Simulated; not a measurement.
# Angle-resolved view of trilayer T-NiO2, part 2 of 5

Aim: the bands that angle-resolved photoemission would see on trilayer T-NiO2, and the vacuum level.

DFT, PBEsol+U, plane-wave PAW, default files, scalar-relativistic (the session's first sound run).

So far. Step 2 (The crystal that the slab is cut from): At this lattice the functional leaves a pressure of -4.2 GPa, which narrows the bands against the functional's own equilibrium. The starting moments died away, so the state found is non-magnetic.

## (3) Relaxation

System of this step: NiO2. The cell holds 9 atoms: 6 O and 3 Ni. Its edges and angles: a = 2.799 Å, b = 2.799 Å, c = 26.140 Å, α = 90.0°, β = 90.0°, γ = 120.0°. It derives from NiO2. How the cell was made: sheets cut from a layered crystal; 3 sheets. Regions: L1, 1 atom (1 O); L2, 1 atom (1 Ni); L3, 1 atom (1 O); mid, 3 atoms (2 O and 1 Ni); rest, 3 atoms (2 O and 1 Ni). Vacuum lies along c.

The cut or typed positions aren't at rest, and spectra shift with geometry, so the relaxation comes first. A dispersion term is on, which sets the spacing of the sheets.

Input file input.yaml:

```yaml
crystal:
  lattice:
    - [2.798781865, 0.0, 0.0]
    - [-1.399390933, 2.423816195, 0.0]
    - [0.0, 0.0, 26.1396347013]
  atoms:
    - { symbol: O, position: [0.666666667, 0.333333333, 0.713079387] }
    - { symbol: Ni, position: [0.0, 0.0, 0.676677029], spin: 1.0 }
    - { symbol: O, position: [0.333333333, 0.666666667, 0.640274671] }
    - { symbol: O, position: [0.666666667, 0.333333333, 0.536402358] }
    - { symbol: Ni, position: [0.0, 0.0, 0.5], spin: 1.0 }
    - { symbol: O, position: [0.333333333, 0.666666667, 0.463597642] }
    - { symbol: O, position: [0.666666667, 0.333333333, 0.359725329] }
    - { symbol: Ni, position: [0.0, 0.0, 0.323322971], spin: 1.0 }
    - { symbol: O, position: [0.333333333, 0.666666667, 0.286920613] }
magnetization:
  spin_polarized: true
kpoints:
  mp_grid: { grid: [12, 12, 1] }
scf:
  occupations: { method: fermi_dirac, width: 0.02 }
  n_extra_bands: 9
hamiltonian:
  xc: pbesol
  pseudopotentials: { kind: paw }
  dispersion: d3bj
  hubbard:
    projectors: ortho-atomic
    sites: [{ species: Ni, l: d, u_eff: 6.2 }]
output:
  forces: true
  write_potential: true
  volumetric_format: []
relax:
  f_tol: 0.03
  max_steps: 45
```

Run with:

```
$ dft run input.yaml --threads 4 --pin off --max-ram 14336MiB --backend cpu --events-out ev --progress --plain --runs-dir out
```

Numbers of over 12 decimals in the logs are rounded to 6 here.

Output:

```text
[...]
Crystal: 9 atoms, lattice volume = 177.324 Å³
Basis set: ecut = 420 eV, 3495 PW (Γ), exchange–correlation on 40×40×360 points (8 copies of the dense FFT grid, shifted against one another)
Bands: 54, of which v1, the nominal top of the filled ones, is band 45 counted from 1 (44 counted from 0)
Symmetry: 12 space group operations
[...]
k-points: 19 of 144
[...]
Starting moments: Σ|m| = 3 μB on 3 of 9 sites
[...]
SCF iter   1: F=—  HF=-20759.926054 eV  |F-HF|=—  |Δ(HF+E_count)|=         —  Δρ=6.50e-2 (↑6.50e-2 ↓5.41e-2)  dr2=7.53e0  dr2_m=2.46e0  M=0.036 μB ∫|m|=2.039 μB  β_m=0.30  ethr=3.10e-3  ⟨swp⟩=8.9  Hψ=8771  notcnv=0
[...]
SCF iter   2: F=—  HF=-20761.107067 eV  |F-HF|=—  |Δ(HF+E_count)|=    1.18e0  Δρ=4.64e-2 (↑2.55e-2 ↓4.64e-2)  dr2=1.40e0  dr2_m=1.31e0  M=0.000 μB ∫|m|=1.967 μB  β_m=0.30  ethr=3.10e-3  ⟨swp⟩=2.6  Hψ=3851  notcnv=0  defer=92
[...]
spin=Collinear: Resta preconditioning applied to the charge; magnetization (m = ρ↑ − ρ↓) channel mixes plain (no charge-response kernel on spin).
SCF iter   3: F=—  HF=-20761.890188 eV  |F-HF|=—  |Δ(HF+E_count)|=   7.83e-1  Δρ=3.04e-2 (↑3.04e-2 ↓2.70e-2)  dr2=1.06e0  dr2_m=7.10e-1  M=0.000 μB ∫|m|=1.895 μB  β_m=0.30  ethr=1.55e-3  ⟨swp⟩=2.8  Hψ=3221  notcnv=0  defer=102
[...]
SCF iter  23: F=-20762.861556 eV  HF=-20762.861556 eV  |F-HF|=4.03e-8  |Δ(HF+E_count)|=   8.19e-8  Δρ=3.86e-6 (↑3.86e-6 ↓3.56e-6)  dr2=4.71e-8  dr2_m=8.59e-9  M=0.000 μB ∫|m|=0.002 μB  ethr=1.92e-9  ⟨swp⟩=8.6  Hψ=15552  notcnv=0
[...]
SCF 1 converged in 23 iterations: F = -20762.861556 eV  dr2 = 4.71e-8
[...]
relax step   1: F+E_penalty+E_count = -20762.86155567 eV  Δ(F+E_penalty+E_count) = +0.000e0 eV  max|allowed force component| = 3.105e-1 eV/Å  Δτ_max = 0.0000 Å  (23 SCF iters, dr2 threshold 2.25e-5 eV, accepted)
[...]
Starting moments: Σ|m| = 3 μB on 3 of 9 sites; this step starts from the density that it was given
[...]
iter 1 solved again at ethr=1.01e-3 eV; its pass at ethr=3.10e-3 eV (dr2=9.06e-1 eV) is discarded
[...]
SCF iter  16: F=-20762.891892 eV  HF=-20762.891893 eV  |F-HF|=9.67e-8  |Δ(HF+E_count)|=   3.00e-8  Δρ=4.86e-6 (↑4.86e-6 ↓4.45e-6)  dr2=1.14e-7  dr2_m=2.84e-9  M=0.000 μB ∫|m|=0.000 μB  ethr=6.63e-10  ⟨swp⟩=8.4  Hψ=15347  notcnv=0
the starting moments were not kept: the SCF closed with an absolute magnetisation of 3.4e-4 μB, where they sum to 3 μB in size (3 sites). That is at most 0.1 of that sum. Measured as dr2_m measures the in/out step, that magnetisation stands 4.0e-8 eV from none, at or under the dr2_threshold of 6.0e-6 eV: it is no larger than a step whose dr2_m would equal this threshold.
SCF 2 converged in 16 iterations: F = -20762.891892 eV  dr2 = 1.14e-7
relax step   2: F+E_penalty+E_count = -20762.89189243 eV  Δ(F+E_penalty+E_count) = -3.034e-2 eV  max|allowed force component| = 1.880e-1 eV/Å  Δτ_max = 0.1968 Å  (16 SCF iters, dr2 threshold 6.03e-6 eV, accepted)
[...]
SCF iter  17: F=-20762.901533 eV  HF=-20762.901533 eV  |F-HF|=1.73e-8  |Δ(HF+E_count)|=   5.02e-9  Δρ=2.17e-6 (↑1.97e-6 ↓2.17e-6)  dr2=2.06e-8  dr2_m=1.12e-9  M=0.000 μB ∫|m|=0.000 μB  ethr=1.59e-10  ⟨swp⟩=7.8  Hψ=14734  notcnv=0
[...]
SCF 3 converged in 17 iterations: F = -20762.901533 eV  dr2 = 2.06e-8
relax step   3: F+E_penalty+E_count = -20762.90153293 eV  Δ(F+E_penalty+E_count) = -9.640e-3 eV  max|allowed force component| = 2.504e-2 eV/Å  Δτ_max = 0.1949 Å  (17 SCF iters, dr2 threshold 2.21e-6 eV, accepted)
[...]
relax step   4: F+E_penalty+E_count = -20762.90153295 eV  Δ(F+E_penalty+E_count) = -1.771e-8 eV  max|allowed force component| = 2.497e-2 eV/Å  Δτ_max = 0.0000 Å  (6 SCF iters, accepted)
SCF iter   1: F=—  HF=-20762.797939 eV  |F-HF|=—  |Δ(HF+E_count)|=         —  Δρ=1.44e-2 (↑1.44e-2 ↓1.18e-2)  dr2=1.03e-1  dr2_m=1.29e-1  M=0.000 μB ∫|m|=0.021 μB  β_m=0.30  ethr=1.17e-3  ⟨swp⟩=5.3  Hψ=5044  notcnv=0  defer=62
[...]
SCF iter  16: F=-20762.902467 eV  HF=-20762.902467 eV  |F-HF|=3.67e-10  |Δ(HF+E_count)|=  3.71e-10  Δρ=4.47e-7 (↑4.47e-7 ↓4.28e-7)  dr2=1.29e-9  dr2_m=3.12e-11  M=0.000 μB ∫|m|=0.000 μB  ethr=4.28e-12  ⟨swp⟩=6.2  Hψ=12611  notcnv=0
[...]
SCF 5 converged in 16 iterations: F = -20762.902467 eV  dr2 = 1.29e-9
relax step   5: F+E_penalty+E_count = -20762.90246726 eV  Δ(F+E_penalty+E_count) = -9.343e-4 eV  max|allowed force component| = 1.375e-2 eV/Å  Δτ_max = 0.0654 Å  (16 SCF iters, accepted)
NSCF: frozen V_eff on 19 k-points
the search or the solves at the SCF's close seem to have found levels that the self-consistency loop had missed (the run counts 2). By its estimate they hold under 1e-12 electrons; where the run keeps them, the occupations were computed again with them
WARN: The output density's exchange-correlation potential varies sharply where the density is thin. Do not read a vacuum level from v_tot or v_xc, or from such a field of the output density. On a cell that repeats whose density bears no net charge and no dipole along the vacuum's axis use v_es (v_loc + v_h of the components); under efield.dipole_correction with no amplitude use v_es + v_field, which holds any externa [...]
SCF converged after 16 iterations
Magnetization: 0.0000 μB (45.0000 up, 45.0000 down)
Absolute magnetization: 0.0000 μB (∫|ρ↑−ρ↓|, with the PAW one-centre terms)
[...]
Per-site moments (μB) at R_I (Å): [(2.7557782073003335e-6, 0.770002), (-6.101689525224375e-6, 0.769274), (2.9552575611962376e-6, 0.769274), (2.3901296291214827e-6, 0.769315), (-5.124786451953477e-6, 0.769315), (2.3901296291083385e-6, 0.769315), (2.9552575612042764e-6, 0.769274), (-6.101689525395509e-6, 0.769274), (2.7557782072672814e-6, 0.770002)]
Free energy (F): -20762.902467 eV
[...]
Internal energy: -20762.902467 eV  (E = F + TS)
E sigma→0 (E₀):  -20762.902467 eV
Fermi energy:    0.312792 eV
[...]
--- Forces (eV/Å), atoms counted from 1 ---
  atom   1  O      0.00000000     0.00000000     0.00539285
  atom   2  Ni    -0.00000000    -0.00000000     0.00153293
  atom   3  O     -0.00000000    -0.00000000    -0.01181395
  atom   4  O      0.00000000     0.00000000     0.01374906
  atom   5  Ni    -0.00000000     0.00000000     0.00000000
  atom   6  O     -0.00000000    -0.00000000    -0.01374906
  atom   7  O      0.00000000     0.00000000     0.01181395
  atom   8  Ni     0.00000000     0.00000000    -0.00153293
  atom   9  O     -0.00000000    -0.00000000    -0.00539285
  max |Σ_I F_I| component: 5.53e-17 eV/Å
--- Band table (eV; the first three rows and the last of 38) ---
  k-point 0 ↑: bands = [... 41 lower, -1.0421, -1.0421, -0.8485, -0.5703, 2.2558, 2.2558, 2.2902, 2.2902, ... 5 higher]
  k-point 1 ↑: bands = [... 41 lower, -1.0433, -1.0429, -0.6256, -0.4577, 2.0337, 2.0559, 2.0782, 2.2075, ... 5 higher]
  k-point 2 ↑: bands = [... 41 lower, -1.0148, -0.9983, -0.5596, -0.3714, 1.4964, 1.5243, 1.5811, 2.1103, ... 5 higher]
  k-point 18 ↓: bands = [... 41 lower, -1.9017, -1.9017, -1.7957, -1.7957, 1.3706, 1.3706, 1.5420, 1.5420, ... 5 higher]
Occupation matrices written to <dir>
--- The result so far, ahead of a search for a lower minimum behind the relaxation; the run's own can be another ---
--- Relaxed structure (5 steps of the walk, 5 accepted, 0 SCFs on fresh bases) ---
  F+E_penalty+E_count = -20762.90246726 eV   max|allowed force component| = 1.375e-2 eV/Å
  atoms:
    - { symbol: O, position: [0.666667, 0.333333, 0.700541] }
    - { symbol: Ni, position: [-4.744735521271933e-18, 4.7447355212719535e-18, 0.664789] }
    - { symbol: O, position: [0.333333, 0.666667, 0.629171] }
    - { symbol: O, position: [0.666667, 0.333333, 0.535625] }
    - { symbol: Ni, position: [0, 0, 0.5] }
    - { symbol: O, position: [0.333333, 0.666667, 0.464375] }
    - { symbol: O, position: [0.666667, 0.333333, 0.370829] }
    - { symbol: Ni, position: [4.7447355212719265e-18, -4.744735521271954e-18, 0.335211] }
    - { symbol: O, position: [0.333333, 0.666667, 0.299459] }
--- Search for a lower minimum behind the relaxation: the rows below count on from the relaxation's ---
SCF iter   1: F=—  HF=-20760.041927 eV  |F-HF|=—  |Δ(HF+E_count)|=         —  Δρ=6.45e-2 (↑6.45e-2 ↓5.36e-2)  dr2=7.92e0  dr2_m=2.24e0  M=0.098 μB ∫|m|=1.972 μB  β_m=0.30  ethr=3.10e-3  ⟨swp⟩=8.9  Hψ=8821  notcnv=0
[...]
SCF iter  30: F=-20762.902467 eV  HF=-20762.902467 eV  |F-HF|=1.11e-9  |Δ(HF+E_count)|=   2.10e-9  Δρ=5.05e-7 (↑5.05e-7 ↓4.13e-7)  dr2=1.18e-9  dr2_m=2.46e-11  M=0.000 μB ∫|m|=0.000 μB  ethr=3.10e-12  ⟨swp⟩=1.5  Hψ=5746  notcnv=0
SCF 1 converged in 30 iterations: F = -20762.902467 eV  dr2 = 1.18e-9
SCF converged after 16 iterations
Magnetization: 0.0000 μB (45.0000 up, 45.0000 down)
Absolute magnetization: 0.0000 μB (∫|ρ↑−ρ↓|, with the PAW one-centre terms)
[...]
Per-site moments (μB) at R_I (Å): [(2.7557782073003335e-6, 0.770002), (-6.101689525224375e-6, 0.769274), (2.9552575611962376e-6, 0.769274), (2.3901296291214827e-6, 0.769315), (-5.124786451953477e-6, 0.769315), (2.3901296291083385e-6, 0.769315), (2.9552575612042764e-6, 0.769274), (-6.101689525395509e-6, 0.769274), (2.7557782072672814e-6, 0.770002)]
Free energy (F): -20762.902467 eV
[...]
Internal energy: -20762.902467 eV  (E = F + TS)
E sigma→0 (E₀):  -20762.902467 eV
Fermi energy:    0.312792 eV
[...]
--- Forces (eV/Å), atoms counted from 1 ---
  atom   1  O      0.00000000     0.00000000     0.00539285
  atom   2  Ni    -0.00000000    -0.00000000     0.00153293
  atom   3  O     -0.00000000    -0.00000000    -0.01181395
  atom   4  O      0.00000000     0.00000000     0.01374906
  atom   5  Ni    -0.00000000     0.00000000     0.00000000
  atom   6  O     -0.00000000    -0.00000000    -0.01374906
  atom   7  O      0.00000000     0.00000000     0.01181395
  atom   8  Ni     0.00000000     0.00000000    -0.00153293
  atom   9  O     -0.00000000    -0.00000000    -0.00539285
  max |Σ_I F_I| component: 5.53e-17 eV/Å
--- Band table (eV; the first three rows and the last of 38) ---
  k-point 0 ↑: bands = [... 41 lower, -1.0421, -1.0421, -0.8485, -0.5703, 2.2558, 2.2558, 2.2902, 2.2902, ... 5 higher]
  k-point 1 ↑: bands = [... 41 lower, -1.0433, -1.0429, -0.6256, -0.4577, 2.0337, 2.0559, 2.0782, 2.2075, ... 5 higher]
  k-point 2 ↑: bands = [... 41 lower, -1.0148, -0.9983, -0.5596, -0.3714, 1.4964, 1.5243, 1.5811, 2.1103, ... 5 higher]
  k-point 18 ↓: bands = [... 41 lower, -1.9017, -1.9017, -1.7957, -1.7957, 1.3706, 1.3706, 1.5420, 1.5420, ... 5 higher]
--- Relaxed structure (5 steps of the walk, 5 accepted, 0 SCFs on fresh bases) ---
  F+E_penalty+E_count = -20762.90246726 eV   max|allowed force component| = 1.375e-2 eV/Å
  atoms:
    - { symbol: O, position: [0.666667, 0.333333, 0.700541] }
    - { symbol: Ni, position: [-4.744735521271933e-18, 4.7447355212719535e-18, 0.664789] }
    - { symbol: O, position: [0.333333, 0.666667, 0.629171] }
    - { symbol: O, position: [0.666667, 0.333333, 0.535625] }
    - { symbol: Ni, position: [0, 0, 0.5] }
    - { symbol: O, position: [0.333333, 0.666667, 0.464375] }
    - { symbol: O, position: [0.666667, 0.333333, 0.370829] }
    - { symbol: Ni, position: [4.7447355212719265e-18, -4.744735521271954e-18, 0.335211] }
    - { symbol: O, position: [0.333333, 0.666667, 0.299459] }
```

Run time: 1.7 min. Hardware: 4 threads of Arm Neoverse V1, shared host; peak memory 0.83 GiB; 6.6 min of CPU time.

Step by step:

| step | energy less that of the first step (eV) | largest force component (eV/Å) |
| --- | --- | --- |
| 1 | 0.0000 | 0.3105 |
| 2 | -0.0303 | 0.1880 |
| 3 | -0.0400 | 0.0250 |
| 4 | -0.0400 | 0.0250 |
| 5 | -0.0409 | 0.0137 |
| 5 | -0.0409 | 0.0137 |

The run keeps the 12 symmetry operations that it works with, so distortions that break them were not tested.

The atoms that moved most (Å):

| atom | dx | dy | dz | length |
| --- | --- | --- | --- | --- |
| O9 | 0.000 | 0.000 | 0.328 | 0.328 |
| O1 | 0.000 | 0.000 | -0.328 | 0.328 |
| Ni2 | 0.000 | 0.000 | -0.311 | 0.311 |
| Ni8 | 0.000 | 0.000 | 0.311 | 0.311 |
| O7 | 0.000 | 0.000 | 0.290 | 0.290 |
| O3 | 0.000 | 0.000 | -0.290 | 0.290 |
| O6 | 0.000 | 0.000 | 0.020 | 0.020 |
| O4 | 0.000 | 0.000 | -0.020 | 0.020 |

This step gave:

- free energy: -20762.9025 eV
- Fermi energy: 0.3128 eV
- gap on the k-mesh: 1.355 eV
- ionisation potential, upper face: 8.369 eV
- upper vacuum level less the lowest empty level (Kohn–Sham affinity): 7.014 eV
- ionisation potential, lower face: 8.369 eV

The relaxation ends 4.5 meV an atom lower, with a largest force component of 0.014 eV/Å. The starting moments have collapsed: the run ends non-magnetic.

## (4) Layer-resolved bands, DOS and potential

The main run: bands along the zone's path, each state's share in the top and middle regions, the DOS and the planar potential.

Input file input.yaml:

```yaml
crystal:
  lattice:
    - [2.7987818651, 3.0e-10, 0.0]
    - [-1.3993909328, 2.4238161947, 0.0]
    - [0.0, 0.0, 26.1396347013]
  atoms:
    - { symbol: O, position: [0.6666666667, 0.3333333333, 0.7005411565] }
    - { symbol: Ni, position: [0.0, 0.0, 0.6647886346], spin: 1.0 }
    - { symbol: O, position: [0.3333333333, 0.6666666667, 0.6291710411] }
    - { symbol: O, position: [0.6666666667, 0.3333333333, 0.535625183] }
    - { symbol: Ni, position: [0.0, 0.0, 0.5], spin: 1.0 }
    - { symbol: O, position: [0.3333333333, 0.6666666667, 0.464374817] }
    - { symbol: O, position: [0.6666666667, 0.3333333333, 0.3708289589] }
    - { symbol: Ni, position: [0.0, 0.0, 0.3352113654], spin: 1.0 }
    - { symbol: O, position: [0.3333333333, 0.6666666667, 0.2994588435] }
magnetization:
  spin_polarized: true
kpoints:
  mp_grid: { grid: [12, 12, 1] }
scf:
  occupations: { method: fermi_dirac, width: 0.02 }
  n_extra_bands: 9
hamiltonian:
  xc: pbesol
  pseudopotentials: { kind: paw }
  hubbard:
    projectors: ortho-atomic
    sites: [{ species: Ni, l: d, u_eff: 6.2 }]
output:
  forces: true
  write_potential: true
  volumetric_format: []
  dos:
    projected: true
    de: 0.05
    e_range: [-30, 12]
    method: { smearing: { sigma: 0.12, scheme: gaussian } }
  eigenstates:
    kpoints:
      - [0.33333333, 0.33333333, 0.0]
      - [0.31666667, 0.31666667, 0.0]
      - [0.3, 0.3, 0.0]
      - [0.28333333, 0.28333333, 0.0]
      - [0.26666667, 0.26666667, 0.0]
      - [0.25, 0.25, 0.0]
      # [... 40 more points ...]
      - [0.36666667, 0.26666667, 0.0]
      - [0.35, 0.3, 0.0]
    e_range: [-8.0, 6.0]
    unfold:
      supercell_matrix: [[1, 0, 0], [0, 1, 0], [0, 0, 1]]
      layers:
        axis: 3
        edges: [0.146434, 0.417601, 0.417701, 0.582298, 0.582398, 0.853565]
```

Output:

```text
[...]
Crystal: 9 atoms, lattice volume = 177.324 Å³
Basis set: ecut = 420 eV, 3495 PW (Γ), exchange–correlation on 40×40×360 points (8 copies of the dense FFT grid, shifted against one another)
Bands: 54, of which v1, the nominal top of the filled ones, is band 45 counted from 1 (44 counted from 0)
Symmetry: 12 space group operations
[...]
k-points: 19 of 144
[...]
Starting moments: Σ|m| = 3 μB on 3 of 9 sites
[...]
SCF iter   1: F=—  HF=-20759.059835 eV  |F-HF|=—  |Δ(HF+E_count)|=         —  Δρ=6.45e-2 (↑6.45e-2 ↓5.36e-2)  dr2=7.92e0  dr2_m=2.24e0  M=0.098 μB ∫|m|=1.972 μB  β_m=0.30  ethr=3.10e-3  ⟨swp⟩=8.9  Hψ=8821  notcnv=0
[...]
SCF iter  30: F=-20761.920377 eV  HF=-20761.920377 eV  |F-HF|=8.26e-10  |Δ(HF+E_count)|=   1.29e-9  Δρ=4.38e-7 (↑4.34e-7 ↓4.38e-7)  dr2=1.09e-9  dr2_m=1.25e-11  M=0.000 μB ∫|m|=0.000 μB  ethr=5.06e-12  ⟨swp⟩=8.7  Hψ=12639  notcnv=0
SCF 1 converged in 30 iterations: F = -20761.920377 eV  dr2 = 1.09e-9
[...]
SCF converged after 30 iterations
Magnetization: 0.0000 μB (45.0000 up, 45.0000 down)
Absolute magnetization: 0.0000 μB (∫|ρ↑−ρ↓|, with the PAW one-centre terms)
[...]
Per-site moments (μB) at R_I (Å): [(3.6542865197032697e-6, 0.770002), (-7.280416817951242e-6, 0.769274), (2.95417952443264e-6, 0.769274), (1.0655656310925364e-6, 0.769315), (-2.2374526417436083e-6, 0.769315), (1.0655656310849053e-6, 0.769315), (2.9541795244068933e-6, 0.769274), (-7.280416817710561e-6, 0.769274), (3.654286519705061e-6, 0.770002)]
Free energy (F): -20761.920377 eV
[...]
Internal energy: -20761.920377 eV  (E = F + TS)
E sigma→0 (E₀):  -20761.920377 eV
Fermi energy:    0.312792 eV
[...]
--- Forces (eV/Å), atoms counted from 1 ---
  atom   1  O      0.00000000    -0.00000000     0.02045950
  atom   2  Ni     0.00000000     0.00000000     0.05906582
  atom   3  O      0.00000000     0.00000000     0.00630821
  atom   4  O     -0.00000000    -0.00000000     0.00777821
  atom   5  Ni    -0.00000000     0.00000000     0.00000000
  atom   6  O      0.00000000     0.00000000    -0.00777821
  atom   7  O      0.00000000    -0.00000000    -0.00630821
  atom   8  Ni    -0.00000000    -0.00000000    -0.05906582
  atom   9  O      0.00000000     0.00000000    -0.02045950
  max |Σ_I F_I| component: 6.45e-17 eV/Å
--- Band table (eV; the first three rows and the last of 38) ---
  k-point 0 ↑: bands = [... 41 lower, -1.0421, -1.0421, -0.8485, -0.5703, 2.2558, 2.2558, 2.2902, 2.2902, ... 5 higher]
  k-point 1 ↑: bands = [... 41 lower, -1.0433, -1.0429, -0.6256, -0.4577, 2.0337, 2.0559, 2.0782, 2.2075, ... 5 higher]
  k-point 2 ↑: bands = [... 41 lower, -1.0148, -0.9983, -0.5596, -0.3714, 1.4964, 1.5243, 1.5811, 2.1103, ... 5 higher]
  k-point 18 ↓: bands = [... 41 lower, -1.9017, -1.9017, -1.7957, -1.7957, 1.3706, 1.3706, 1.5420, 1.5420, ... 5 higher]
Occupation matrices written to <dir>
```

Run time: 40 s. Hardware: 4 threads; peak memory 1 GiB; 2.6 min of CPU time.

This step gave:

```
free energy                                                         : -20761.9204 eV
zero of energy                                                      : valence-band maximum
share of occupied states in no projected shell                      : 0.0049 of the occupied states in the window
ionisation potential, upper face                                    : 8.357 eV
upper vacuum level less the lowest empty level (Kohn–Sham affinity) : 7.067 eV
ionisation potential, lower face                                    : 8.357 eV
gap on the path                                                     : 1.29 eV
```

A(k,E), total, spin up over k along the path and E. Zero: valence-band maximum.

Values in eV⁻¹, 12 rows by 16 columns, each cell a mean:
```
0.0 0.0 0.0 0.0 0.0 0.0 0.0 0.0 0.0 0.0 0.0 0.0 0.0 0.0 0.0 0.0
0.0 0.0 0.0 0.0 0.0 0.0 0.0 0.0 0.0 0.0 0.0 0.0 0.0 0.0 0.0 0.0
0.0 0.0 0.0 0.1 0.1 0.1 0.2 0.1 0.1 0.1 0.1 0.1 0.1 0.1 0.1 0.0
2.7 3.0 2.5 2.6 3.5 4.9 4.9 5.0 4.2 2.6 2.7 3.4 4.1 3.8 3.3 2.8
2.7 2.8 2.6 2.7 1.7 0.2 0.1 0.2 1.2 2.5 2.4 2.0 1.3 1.2 2.0 2.5
0.1 0.1 0.4 1.4 1.8 1.7 1.1 1.5 1.8 1.3 0.4 0.1 0.1 0.1 0.1 0.1
1.7 2.8 3.1 5.4 6.0 6.7 7.7 7.2 6.2 6.4 4.5 2.3 1.7 2.2 2.6 1.7
5.1 4.9 4.4 2.4 2.6 2.2 1.2 1.6 2.6 2.8 5.3 6.6 5.9 3.7 2.8 5.0
5.8 5.3 3.8 1.6 0.3 0.6 1.2 0.8 0.3 0.2 0.3 1.9 5.0 7.4 6.8 5.8
4.2 5.0 5.5 4.4 5.0 4.9 3.7 4.6 5.0 5.3 6.9 7.4 5.8 5.0 5.4 4.5
1.4 1.0 3.7 6.0 4.1 4.2 4.0 4.4 3.8 4.8 3.7 2.7 2.5 2.9 2.4 1.4
5.0 4.6 3.0 2.7 3.4 3.8 3.5 3.5 3.8 2.8 2.4 0.9 0.1 0.5 2.9 5.0
```
Columns: k along the path (Å⁻¹) from 0 to 3.54; rows upwards: E (eV) from -7.02 to 6.38.

(Part 2 of 5 ends here.)

[Logs are printed without paths, hosts, clocks, repeated set-up lines and the standing remarks that a program may print on its own settings, such as how far it seeks lower states.]

[Hosts, paths, dates, database ids (printed as entryN), source tags and the programs' standing remarks are cut or masked in the printed files.]

[Maps of the electrostatic potential energy from the program leave out the sawtooth potential of an applied field or a dipole correction, so their vacuum need not be flat; work functions include it.]
